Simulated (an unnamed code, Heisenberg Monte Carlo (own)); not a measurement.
## CrTe2: checking a spin model with pencil and paper

The couplings of CrTe2 come from one DFT run. What ordering temperature do they give in mean field, and can the program's values be reproduced by hand?

Main program and level: unnamed code; PBEsol with U = 3.5 eV on Cr d; plane-wave spin-polarised DFT, collinear, PAW, exchange couplings from one run's states; PAW set soft_1.

In doubt: couplings from runs with rigid moments are approximate, which bears on exchange couplings and what follows from them.

### 1. Set-up

Symmetry: P-3m1, No. 164, trigonal system. The conventional cell has a = 3.863 Å, b = 3.863 Å, c = 6.200 Å, α = 90.00°, β = 90.00°, γ = 120.00°. Nearest to Cr lie 6 Te at 2.71 Å. Te has 3 Cr at 2.71 Å nearest. Farther neighbours and most contacts between anions are not listed.

### 2. What the run gave

Contents of input.yaml:

```yaml
crystal:
  lattice:
    - [3.8632595901, 0.0, 0.0]
    - [-1.9316297951, 3.3456809465, 0.0]
    - [0.0, 0.0, 12.3991064244]
  atoms:
    - { symbol: Cr, position: [0.0, 0.0, 0.25], spin: 3.4 }
    - { symbol: Cr, position: [0.0, 0.0, 0.75], spin: -3.4 }
    - { symbol: Te, position: [0.33333333, 0.66666667, 0.126062265] }
    - { symbol: Te, position: [0.33333333, 0.66666667, 0.626062265] }
    - { symbol: Te, position: [0.66666667, 0.33333333, 0.373937735] }
    - { symbol: Te, position: [0.66666667, 0.33333333, 0.873937735] }
magnetization:
  spin_polarized: true
kpoints:
  mp_grid: { grid: [8, 8, 3] }
  band_path:
    path:
      - [0.0, 0.0, 0.0]
      - [0.5, 0.0, 0.0]
      - [0.3333333333, 0.3333333333, 0.0]
      - [0.0, 0.0, 0.0]
      - [0.0, 0.0, 0.5]
      - [0.5, 0.0, 0.5]
      - [0.3333333333, 0.3333333333, 0.5]
    npoints: 11
hamiltonian:
  xc: pbesol
  hubbard:
    sites: [{ species: Cr, l: d, u_eff: 3.5, starting_ns: occupation_matrices }]
    projectors: ortho-atomic
  pseudopotentials: { kind: paw, paw: { folder: soft_1 }, xc_functional: pbe }
scf:
  occupations: { method: fermi_dirac, width: 0.05 }
  lower_state_search: "off"
output:
  write_bands: true
  eigenstates:
    nscf_kmesh: { grid: [8, 8, 3] }
    top_band: c92
    exchange_couplings: { magnetic: [{ species: Cr }] }
checkpoint:
  read: ground.run
```

Run with:

```sh
dft run input.yaml --threads 4 --pin off --max-ram 8192MiB --backend cpu --events-out ev --progress --plain --runs-dir out
```

Numbers of over 12 decimals in the logs are rounded to 6 here.

The program printed:

```text
[...]
k-point 1 ↑: bands = [... 42 lower, 10.2571, 10.2668, 10.2668, 10.5486, 10.5486, 12.0927, 12.0927, 12.7597, ... 10 higher]
  k-point 2 ↑: bands = [... 42 lower, 9.2730, 9.8334, 9.9068, 10.3002, 10.5864, 11.3792, 11.9484, 12.7173, ... 10 higher]
  k-point 24 ↓: bands = [... 42 lower, 7.4115, 7.7416, 8.1549, 8.4241, 8.7826, 10.7442, 10.9853, 13.0430, ... 10 higher]
Occupation matrices written to <dir>
[key lines of the parts left out:]
SCF converged after 12 iterations
Magnetization: -0.0000 μB (46.0000 up, 46.0000 down)
Free energy (F): -34301.361674 eV
Fermi energy:    9.455063 eV
```

It took 4.5 min on 4 threads of Arm Neoverse V1, shared host; peak memory 2.9 GiB.

This run about the antiferromagnetic state, at constrained moments, gave the couplings below. The convention is E = −Σ J_ij e_i·e_j over ordered pairs of unit vectors, so every pair counts twice and J > 0 favours parallel moments. The Cr atoms that carry the moments see the same couplings, so one of them stands for all; s is +1 for neighbours whose moment is parallel in this state and −1 for opposed ones.

```tsv
distance (Å)	neighbours z	s	J (meV)
3.86	6	+1	11.4
6.20	2	-1	0.918
6.69	6	+1	2.05
7.30	12	-1	-0.194
7.73	6	+1	-0.317
9.12	6	-1	-2.32
9.12	6	-1	-0.221
9.91	12	-1	-0.134
10.22	12	+1	-0.396
```

Shells beyond 10.22 Å are left out: from this cut on the running sum stays, over the next shells, within 2.5 % of the sum out to 11.6 Å, so closeness to the program's value is partly built in; the exercise shows the formula.

### 3. Mean-field temperature

In mean field each spin sees h = 2 J₀ m along its own direction, with J₀ = Σ z s J (the 2 comes from counting each pair twice). For classical unit spins m = coth x − 1/x with x = h/k_BT, which is x/3 for small x, so order sets in at k_BT = 2 J₀/3.

| distance (Å) | z × s × J | term (meV) | running J₀ (meV) | 2 J₀/3k_B (K) |
| --- | --- | --- | --- | --- |
| 3.86 | 6 × (+1) × (11.4) | 68.4 | 68.4 | 529 |
| 6.20 | 2 × (-1) × (0.918) | -1.84 | 66.6 | 515 |
| 6.69 | 6 × (+1) × (2.05) | 12.3 | 78.9 | 610 |
| 7.30 | 12 × (-1) × (-0.194) | 2.33 | 81.2 | 628 |
| 7.73 | 6 × (+1) × (-0.317) | -1.90 | 79.3 | 613 |
| 9.12 | 6 × (-1) × (-2.32) | 13.9 | 93.2 | 721 |
| 9.12 | 6 × (-1) × (-0.221) | 1.33 | 94.5 | 731 |
| 9.91 | 12 × (-1) × (-0.134) | 1.61 | 96.1 | 744 |
| 10.22 | 12 × (+1) × (-0.396) | -4.75 | 91.4 | 707 |

With k_B = 0.08617 meV/K: T = 2 × 91.39 / (3 × 0.08617) = 707 K. The program, summing all shells, gives 706 K.

### 4. Energies of other orders

The energy of a collinear order is −Σ z s J a spin, with the signs s of that order. Summed by program over every pair out to 11.6 Å, against the free energies of self-consistent runs at a smearing of 0.05 eV (meV a magnetic atom, above «antiferro q=(0,0,1/2) +−»; q in fractions of the reciprocal vectors of the smallest cell):

| typed order | from the couplings | self-consistent | largest moment (μB) |
| --- | --- | --- | --- |
| ferro + | 34.7 | 40.2 | 3.33 |
| antiferro q=(0,1/2,0) +− | 113 | 118 | 3.32 |
| antiferro q=(0,1/2,1/2) +− | 125 | 123 | 3.30 |

### 5. Outcome

```json
{"J₀ from the table": "91.4 meV", "mean-field temperature by hand": "707 K", "mean-field temperature of the program": "706 K"}
```

The table gives J₀ = 91.4 meV and a mean-field temperature of 707 K, 0.16 % from the program's value. Summed by distance, the neighbours at 3.86 Å support the order most, with 68.4 meV. The negative terms, 3 of 9, work against the order and lower J₀ by 8.49 meV together. The couplings miss the energies of the other orders by up to 14 %; leaving out the last 1 Å of pairs moves the sums by up to 0.430 meV. Fluctuations lower the estimate: 522 K by Tyablikov, 504 K by Monte Carlo (own code), smoothed heat-capacity peak and 560 K by its susceptibility peak, against 706 K in mean field. The measured 320 K (Curie temperature; “Stability of the In-Plane Room Temperature van der Waals Ferromagnet Chromium Ditelluride and Its Conversion to Chromium-Interleaved CrTe2 Compounds” (2023, arxiv:2301.09127)) is not set against the computed temperatures: the state computed is of another kind than the measured one, or its couplings lead away from it.

To bear in mind: In sibling runs with other settings (the kind of rotation, the Hubbard U and strain; 1 of 12 at rigid moments) the mean-field temperature, where this order stays the lowest by its couplings, runs from 453 to 781 K; it is not, or not firmly, in 1 (U = 0). This exercise is set only for crystals whose listed pairs give the program's mean-field value within 4 %, so that agreement is no test of the method. Temperatures are for classical spins of fixed length. The cell is a computed entry of a database, at its computed volume; whether it is the phase that this substance takes at low temperature was not checked, so the results belong to this structure alone. The program's own search for lower states was off in the run that this rests on. This state has no gap, for one spin at least. Whether the real crystal is a metal was not checked: correlation or a distortion that this level or cell lacks can open a gap in such compounds, and a U can create order in a metal.

[Logs and program files are shortened in this print: banners, set-up blocks, solver, clock and traceback lines can be left out without a mark of their own.]

[Logs are printed without paths, hosts, clocks, repeated set-up lines and the standing remarks that a program may print on its own settings, such as how far it seeks lower states.]

[Hosts, paths, dates, database ids (printed as entryN), source tags and the programs' standing remarks are cut or masked in the printed files.]

[Where a cell is said to come from a database of computed structures, the database is the Materials Project.]
